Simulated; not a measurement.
# SiC (F-43m): V_Si, q = 0, part 2 of 2

One charge state (0) of a vacancy in SiC (F-43m), run in a cell of 54 host atoms with 1 Si taken out.

Plane-wave PAW DFT, r2SCAN; relaxation and single points of a defect supercell.

So far: Starting point; Relaxing the atoms, r2SCAN.

## 3. Single point

Level of this step: plane-wave PAW DFT, r2SCAN; single point of a neutral defect supercell on the structure relaxed with r2SCAN; PAW set soft_1.

This run also reports how far each state near the gap is spread, and the spin density at the nuclei.

The input, q0_M2.point/input.yaml:

```yaml
crystal:
  checkpoint: "../q0_M2.relax.run"
  host: checkpoint
basis:
  ecutwfc: 500
  xc_grid: 2
hamiltonian:
  xc: r2scan
  pseudopotentials: { kind: paw, paw: { folder: soft_1 } }
kpoints:
  mp_grid: { grid: [2, 2, 2], shift: [0.5, 0.5, 0.5] }
magnetization:
  spin_polarized: true
  initial_magnetization: 2
  spin_locking: { lock_magnetization: hard }
scf:
  occupations: { method: fixed }
  max_iter: 80
output:
  forces: true
  eigenvalues: true
  charged_corrections:
    epsilon: 7.06
    static_epsilon: 10.43
    defect_position: [0.333333, 0.666667, 0.666667]
  eigenstates: { localisation: true }
  populations: true
  efg: {}
  band_densities: [{ bands: [v1, v1] }, { bands: [c1, c1] }]
  write_density: true
  write_potential: true
  volumetric_format: npy
checkpoint:
  read: "../q0_M2.relax.run"
  write: "../q0_M2.point.run"
  compress: false
  write_wavefunctions: false
  write_every: 100000
```

Command:

```console
> dft run input.yaml --threads 8 --pin off --max-ram 15073MiB --backend cpu --events-out ev --progress --plain --runs-dir out
```

Numbers of over 12 decimals in the logs are rounded to 6 here.

What it wrote:

```text
[...]
crystal.checkpoint: the structure is that of <dir>, a `relax` run, at its step 6: its result, under r2scan at a charge of 0 e; 53 atoms read, 0 with a starting moment; crystal.structure_sha256 for this input is
[...]
Crystal: 53 atoms, lattice volume = 509.401 Å³
Basis set: ecut = 500 eV, 12939 PW (Γ), exchange–correlation on 144×144×144 points (8 copies of the dense FFT grid, shifted against one another)
Bands: 160, of which v1, the nominal top of the filled ones, is band 106 counted from 1 (105 counted from 0)
Symmetry: 1 space group operations
[...]
k-points: 4 of 8 (time reversal used)
[...]
Stability of the state it starts from, as read at its close in the collinear treatment: not read, because the mixer in use, unlike msr1, does not test its closes by its own steps (another_mixer); its run was given moments
Starting moments: Σ|m| = 2 μB on 53 of 53 sites; this step starts from the density that it was given
[...]
SCF iter   1: F=—  HF=-23415.533576 eV  |F-HF|=—  |Δ(HF+E_count)|=         —  Δρ=9.27e-7 (↑9.26e-7 ↓9.27e-7)  dr2=1.30e-8  dr2_τ=7.37e-11  dr2_m=4.64e-11  M=2.000 μB ∫|m|=3.290 μB  β_m=1.20  ethr=1.94e-11  ⟨swp⟩=3.5  Hψ=2993  notcnv=0
[...]
SCF iter   2: F=-23415.533576 eV  HF=-23415.533576 eV  |F-HF|=4.87e-9  |Δ(HF+E_count)|=   3.84e-9  Δρ=7.21e-7 (↑7.21e-7 ↓7.20e-7)  dr2=7.93e-9  dr2_τ=4.24e-11  dr2_m=3.66e-12  M=2.000 μB ∫|m|=3.290 μB  ethr=6.14e-12  ⟨swp⟩=7.0  Hψ=5819  notcnv=0
SCF 1 converged in 2 iterations: F = -23415.533576 eV  dr2 = 7.93e-9
[...]
this state was not tested for a lower state beside it, because the mixer in use, unlike msr1, does not test its closes by its own steps (another_mixer; see scf.mixing.algorithm and scf.lower_state_search)
SCF converged after 2 iterations
Magnetization: 2.0000 μB (107.0000 up, 105.0000 down)
Absolute magnetization: 3.2999 μB (∫|ρ↑−ρ↓|, with the PAW one-centre terms)
[...]
Per-site moments (μB) at R_I (Å): [(3.468176820153708e-5, 0.754538), (-0.00151457, 0.754835), (1.8835413078843383e-5, 0.754534), [... 50 left out ...]
Free energy (F): -23415.533576 eV
[...]
Internal energy: -23415.533576 eV  (E = F + TS)
E sigma→0 (E₀):  -23415.533576 eV
Fermi energy:    10.447805 (↑ 10.447805, ↓ 9.925970) eV
[...]
--- Forces (eV/Å), atoms counted from 1 ---
  atom   1  Si     0.00052742     0.00051080     0.00008334
  atom   2  C      0.00227904     0.00123319    -0.00013662
  [... 2 atoms left out ...]
  atom   5  Si    -0.00110962    -0.00273785    -0.00015218
  [... 7 atoms left out ...]
  atom  13  Si    -0.00013585    -0.00079645    -0.00335335
  [... 3 atoms left out ...]
  atom  17  Si    -0.00359619     0.00027494     0.00089780
  atom  18  C     -0.00159880    -0.00275311    -0.00362972
  [... 2 atoms left out ...]
  atom  21  Si    -0.00050701    -0.00229077    -0.00053864
  [... 8 atoms left out ...]
  atom  30  C     -0.00126803    -0.00099860     0.00143209
  [... 3 atoms left out ...]
  atom  34  C     -0.00076250    -0.00004466    -0.00314650
  atom  35  C      0.00072048    -0.00024757    -0.00173422
  [... 14 atoms left out ...]
  atom  50  Si    -0.00111593     0.00079175    -0.00232823
  [... 1 atom left out ...]
  atom  52  Si    -0.00345249    -0.00144737    -0.00129251
  [... 1 atom left out ...]
  max |Σ_I F_I| component: 5.22e-3 eV/Å
--- PAW observables at the nuclei: V_zz in 10²¹ V/m², potentials from the cell's mean, atoms counted from 1 ---
  [... 8 lines on atoms farther from the defect left out ...]
  atom   5  Si V_zz =    +1.160371   η = 0.3034   by run symmetry: allowed
            electrostatic potential = -1362.935677 V   contact ρ = 12850.561537 e/Å³   contact ρ_s (e/Å³): all electrons +0.191842, valence +0.179893
  [... 14 lines on atoms farther from the defect left out ...]
  atom  13  Si V_zz =    +1.162412   η = 0.3033   by run symmetry: allowed
[...]
atom  17  Si V_zz =    +1.227131   η = 0.1290   by run symmetry: allowed
[...]
atom  18  C  V_zz =    +5.878045   η = 0.0102   by run symmetry: allowed
[...]
atom  21  Si V_zz =    -1.042863   η = 0.6489   by run symmetry: allowed
[...]
atom  30  C  V_zz =    +3.963006   η = 0.0358   by run symmetry: allowed
[...]
atom  34  C  V_zz =    +3.962777   η = 0.0355   by run symmetry: allowed
[...]
atom  35  C  V_zz =    +4.026085   η = 0.0395   by run symmetry: allowed
[...]
atom  50  Si V_zz =    +1.189754   η = 0.7332   by run symmetry: allowed
[...]
atom  52  Si V_zz =    +1.357844   η = 0.5738   by run symmetry: allowed
[...]
--- Band table (eV; the first three rows and the last of 8) ---
[...]
[... further k-points left out ...]
--- Löwdin populations: 53 sites ---
  site symbol       q [e]    m [muB]
     0     Si      2.8828    -0.0000
     1      C      5.0240    -0.0025
  [... 2 atoms left out ...]
     4     Si      2.8966     0.0187
  [... 7 atoms left out ...]
    12     Si      2.8966     0.0187
  [... 3 atoms left out ...]
    16     Si      2.8959     0.0183
    17      C      4.7391    -0.4974
  [... 2 atoms left out ...]
    20     Si      2.8937    -0.0188
  [... 8 atoms left out ...]
    29      C      4.7775     0.7602
  [... 3 atoms left out ...]
    33      C      4.7775     0.7602
    34      C      4.7821     0.7399
  [... 14 atoms left out ...]
    49     Si      2.8981    -0.0254
  [... 1 atom left out ...]
    51     Si      2.8976    -0.0256
  [... 1 atom left out ...]
  spilling = 0.010726 (of n_electrons = 212.000000)
--- Band densities, each state counted as filled ---
  window                                       electrons  max residual (eV)  cut levels
  bands: [v1, v1]                    1.000000 + 1.000000             1.3e-5           0
  bands: [c1, c1]                    1.000000 + 1.000000             1.9e-5           0
```

The job ended after 46 s (8 threads of Arm Neoverse N1, shared host; peak memory 3.8 GiB; 5.8 min of CPU time).

From eigenstates.tsv, first k-point; energies on the run's zero. The participation number counts the atoms that a state is spread over, of 53; bands count from 0.

| spin | band | energy (eV) | occupation | participation | largest share on | share |
| --- | --- | --- | --- | --- | --- | --- |
| down | 99 | 9.310 | 1.00 | 36.5 | C41 | 0.05 |
| down | 100 | 9.325 | 1.00 | 37.7 | C10 | 0.05 |
| down | 101 | 9.469 | 1.00 | 35.6 | C35 | 0.06 |
| down | 102 | 9.472 | 1.00 | 35.3 | C35 | 0.06 |
| down | 103 | 9.922 | 1.00 | 36.0 | C26 | 0.05 |
| down | 104 | 9.926 | 1.00 | 36.2 | C37 | 0.04 |
| down | 105 | 11.206 | 0.00 | 8.4 | C18 | 0.25 |
| down | 106 | 12.069 | 0.00 | 6.6 | C35 | 0.33 |
| down | 107 | 12.509 | 0.00 | 5.1 | C30 | 0.31 |
| down | 108 | 13.231 | 0.00 | 48.0 | Si9 | 0.03 |
| down | 109 | 13.243 | 0.00 | 48.5 | Si9 | 0.03 |
| up | 101 | 9.389 | 1.00 | 34.1 | C16 | 0.05 |
| up | 102 | 9.414 | 1.00 | 35.9 | C53 | 0.05 |
| up | 103 | 9.801 | 1.00 | 32.1 | C10 | 0.06 |
| up | 104 | 9.866 | 1.00 | 35.3 | C35 | 0.05 |
| up | 105 | 10.072 | 1.00 | 7.0 | C35 | 0.34 |
| up | 106 | 10.448 | 1.00 | 7.9 | C30 | 0.23 |
| up | 107 | 11.590 | 0.00 | 3.5 | C18 | 0.52 |
| up | 108 | 13.178 | 0.00 | 48.5 | Si40 | 0.03 |
| up | 109 | 13.217 | 0.00 | 48.1 | Si9 | 0.03 |
| up | 110 | 13.224 | 0.00 | 48.2 | Si9 | 0.03 |
| up | 111 | 14.026 | 0.00 | 44.9 | Si17 | 0.04 |

Under r2SCAN at the first k-point of a 2×2×2 shifted mesh, the highest filled state is spin up, spread over 8 of 53 atoms, and the lowest empty one, 0.76 eV above it, is spin down, spread over 8 of 53 atoms.

Löwdin populations of the atoms near the centre, and their excess over far atoms of the same element, which can also hold differences between inequivalent host sites (the log counts sites from 0):

| atom | distance from the centre (Å) | electrons | excess |
| --- | --- | --- | --- |
| C18 | 1.90 | 4.739 | -0.274 |
| C34 | 1.93 | 4.777 | -0.236 |
| C35 | 1.93 | 4.782 | -0.231 |
| C30 | 1.94 | 4.777 | -0.236 |
| Si5 | 2.97 | 2.897 | 0.010 |
| Si52 | 2.97 | 2.898 | 0.012 |
| Si17 | 2.97 | 2.896 | 0.010 |
| Si13 | 2.97 | 2.897 | 0.011 |

The largest moments in the atoms' spheres: C30 0.38, C34 0.38, C35 0.37, C18 -0.23, C20 0.06, C24 0.05 μB.

Contact couplings A = (2/3) μ0 ge μB gN μN ρs / (2S h), for each element's most abundant magnetic isotope:

| atom | isotope | distance from the centre (Å) | contact spin density (e/Å³) | A (MHz) |
| --- | --- | --- | --- | --- |
| C35 | 13C | 1.93 | 1.05 | 87.4 |
| C34 | 13C | 1.93 | 1.04 | 86.9 |
| C30 | 13C | 1.94 | 1.04 | 86.9 |
| C18 | 13C | 1.90 | -0.389 | -32.4 |
| C20 | 13C | 4.60 | 0.223 | 18.5 |
| C24 | 13C | 4.60 | 0.220 | 18.4 |
| C32 | 13C | 4.60 | 0.220 | 18.4 |
| Si50 | 29Si | 2.97 | -0.248 | 16.3 |
| Si46 | 29Si | 2.98 | -0.248 | 16.3 |
| Si52 | 29Si | 2.97 | -0.244 | 16.1 |

Spin density in the ac plane at fractional y = 0.667, through the centre, with atoms of Si within 0.45 Å of it.

Values in e/Å³, 13 rows by 16 columns, each cell a mean:
```
 0.00  0.00  0.00  0.00  0.00  0.00  0.00  0.00  0.00  0.00  0.00  0.00  0.00  0.00  0.00  0.00
 0.00  0.01 -0.01 -0.01  0.01  0.02  0.00  0.01  0.01  0.00  0.00  0.00  0.00  0.00  0.00 -0.01
 0.00 -0.01 -0.09 -0.05  0.00  0.06  0.14  0.06  0.01  0.01 -0.01  0.01  0.00  0.00  0.01 -0.01
 0.00  0.00 -0.09 -0.08 -0.02  0.02  0.09  0.13  0.02  0.00  0.00  0.01  0.01 -0.01  0.00  0.00
 0.00  0.00 -0.01 -0.03 -0.01  0.01  0.02  0.03  0.02  0.00  0.00  0.00  0.01  0.00  0.00  0.00
 0.00  0.00  0.00  0.00  0.01  0.04  0.07  0.04  0.01  0.00  0.00  0.00  0.00  0.00  0.00  0.00
 0.00  0.00  0.00  0.00  0.01  0.05  0.16  0.15  0.04  0.00  0.00  0.00  0.00  0.00  0.00  0.00
 0.00  0.00  0.00  0.00  0.00  0.00  0.02  0.04  0.01 -0.01  0.00  0.00  0.00  0.00  0.00  0.00
 0.00  0.00  0.00  0.00  0.00  0.00  0.00  0.01  0.01  0.00  0.00  0.00  0.00  0.00  0.00  0.00
 0.00  0.00  0.00  0.00  0.00  0.01  0.01  0.00  0.01  0.01 -0.01  0.00  0.00  0.00  0.00  0.00
 0.00  0.00  0.00  0.00  0.00  0.01  0.02  0.01  0.00  0.00  0.00  0.01  0.01  0.00  0.00  0.00
 0.00  0.00  0.00  0.00  0.00  0.01  0.02  0.01  0.00  0.00  0.00  0.00  0.00 -0.01 -0.01  0.00
 0.00  0.00  0.00  0.00  0.00  0.00  0.01  0.01  0.00  0.00  0.00  0.00  0.00  0.00  0.00  0.00
```
Columns run along a (9.0 Å), rows up along c (9.0 Å). Atoms in or near the plane, at fractional coordinates: Si at (0.00, 0.00), Si at (0.00, 0.33), Si at (0.00, 0.66), Si at (0.33, 0.00), Si at (0.33, 0.34), Si at (0.67, 0.00), Si at (0.67, 0.34), Si at (0.67, 0.67).

Valence density in the ac plane at fractional y = 0.667, through the centre, with atoms of Si within 0.45 Å of it. It is the smooth field of the valence electrons, not physical close to the nuclei.

Values in e/Å³, 13 rows by 16 columns, each cell a mean:
```
0.3 0.3 0.3 0.2 0.3 0.3 0.3 0.3 0.2 0.2 0.3 0.3 0.3 0.2 0.2 0.3
0.6 0.7 0.3 0.1 0.1 0.4 0.7 0.5 0.2 0.1 0.3 0.7 0.6 0.3 0.1 0.2
0.6 1.0 0.6 0.2 0.1 0.2 0.6 0.9 0.6 0.3 0.3 0.7 1.0 0.7 0.4 0.3
0.4 0.8 0.6 0.2 0.1 0.1 0.2 0.5 0.7 0.5 0.3 0.6 0.8 0.8 0.6 0.3
0.2 0.3 0.3 0.1 0.1 0.0 0.0 0.1 0.2 0.3 0.2 0.2 0.4 0.3 0.3 0.3
0.5 0.6 0.3 0.1 0.1 0.1 0.1 0.1 0.1 0.1 0.3 0.6 0.5 0.2 0.1 0.3
0.6 0.9 0.7 0.3 0.2 0.3 0.5 0.5 0.3 0.2 0.3 0.7 0.9 0.5 0.2 0.2
0.5 0.9 1.0 0.7 0.3 0.4 0.8 1.0 0.8 0.5 0.3 0.7 1.0 0.9 0.6 0.3
0.2 0.5 0.5 0.5 0.3 0.2 0.4 0.5 0.5 0.4 0.2 0.3 0.5 0.5 0.5 0.2
0.4 0.4 0.2 0.2 0.2 0.4 0.4 0.3 0.2 0.2 0.3 0.4 0.4 0.2 0.2 0.3
0.6 0.8 0.5 0.2 0.2 0.4 0.8 0.6 0.3 0.2 0.3 0.7 0.8 0.4 0.2 0.2
0.6 1.0 1.0 0.6 0.3 0.5 0.9 1.0 0.7 0.4 0.3 0.7 1.0 0.8 0.5 0.3
0.3 0.6 0.7 0.6 0.4 0.2 0.5 0.6 0.6 0.5 0.2 0.4 0.7 0.6 0.6 0.3
```
Columns run along a (9.0 Å), rows up along c (9.0 Å). Atoms in or near the plane, at fractional coordinates: Si at (0.00, 0.00), Si at (0.00, 0.33), Si at (0.00, 0.66), Si at (0.33, 0.00), Si at (0.33, 0.34), Si at (0.67, 0.00), Si at (0.67, 0.34), Si at (0.67, 0.67).

Electrostatic potential energy in the ac plane at fractional y = 0.667, through the centre, with atoms of Si within 0.45 Å of it. With pseudopotentials it is smooth inside the atoms' cores, unlike the true potential.

Ten even steps from '0' (-24 eV) to '9' (15 eV), each cell a mean:
```
3116885032058871130388840
1026898510158886200378874
6567899875578998765688988
8778999998778888887788888
8656899998657877786468877
5655799999756752366457632
0367899999987730015777500
6048999999999840631688603
4116999999999971230388840
0016899999999986200378874
6557899999999998755688988
8767888999889988887788888
8745787788668876786468777
4654663236656741256457622
0367761011667730114777401
6047871272278740640688604
4117885022058872130388730
0026888510158886300478874
6567898875578998765688988
8767888887678888887788888
8745787787547877786468777
4654663236645752356457632
0267761001677730114777500
6137871271278840640688613
```
Columns run along a (9.0 Å; values clipped at the 3rd and 97th percentile), rows up along c (9.0 Å). Atoms in or near the plane, at fractional coordinates: Si at (0.00, 0.00), Si at (0.00, 0.33), Si at (0.00, 0.66), Si at (0.33, 0.00), Si at (0.33, 0.34), Si at (0.67, 0.00), Si at (0.67, 0.34), Si at (0.67, 0.67).

From the caveats of place-levels on the r2SCAN run of this state at a 2×2×2 shifted mesh, each cut to its opening words:

- charge 0 (2 μB): its alignment with the host at atomic sites is doubtful: the mean over the far sites moves by -0.1017 eV from their farther parts to their nearer, more than [...]
- charge 0 (2 μB): flagged: stability check not made

## 4. What came out

```yaml
charge: 0
total_moment: 2.00 μB, locked in the input
energy_gained_in_the_first_finished_relaxation_of_this_state_as_set_up: 2.37 eV, from the randomly displaced start
largest_displacement_from_the_ideal_sites: 0.10 Å
atoms_nearest_to_the_centre: C 1.90, C 1.93, C 1.93, C 1.94, Si 2.97, Si 2.97, Si 2.97, Si 2.97, Si 2.97, Si 2.98, Si 2.98, Si 2.98, Si 2.98, Si 2.98 Å
highest_filled_state_at_the_first_k_point: spin up, spread over 8 of 53 atoms
lowest_empty_state_at_the_first_k_point: 0.76 eV above it, spin down, spread over 8 of 53 atoms
largest_contact_hyperfine_coupling: 87 MHz (13C, C35)
```

In words: At charge 0 the cell relaxes by 2.37 eV from its start (a figure that depends in part on that start) in its first finished relaxation; after the last one (r2SCAN) atoms stand up to 0.10 Å from the ideal sites; at the first k-point the highest filled state is spread over 8 of 53 atoms and the lowest empty one lies 0.76 eV above it. place-levels (r2SCAN) holds charge 0 at 2 μB (lowest) and 0 μB (0.09 eV over the lowest), and puts (+1/0) at 0.15 eV and (0/−1) at 0.85 eV above the valence top, with a gap of 1.64 eV. The energy fell by 2.371 eV from the randomly displaced start; against the sites as typed, C34 ends farthest off, by 0.10 Å, once the mean shift is taken out. What this leaves open: the images are only 9.0 Å apart; r2SCAN makes the gap too small and tends to spread out bound carriers.

[Logs are printed without paths, hosts, clocks, repeated set-up lines and the standing remarks that a program may print on its own settings, such as how far it seeks lower states.]

[Hosts, paths, dates, database ids (printed as entryN), source tags and the programs' standing remarks are cut or masked in the printed files.]

[A defect's name tells the site on which it was built; relaxed atoms can leave that site.]

[For some hosts the program warned that the k-mesh of the response run may be too coarse for force constants and the static dielectric constant; such warnings are not shown here.]
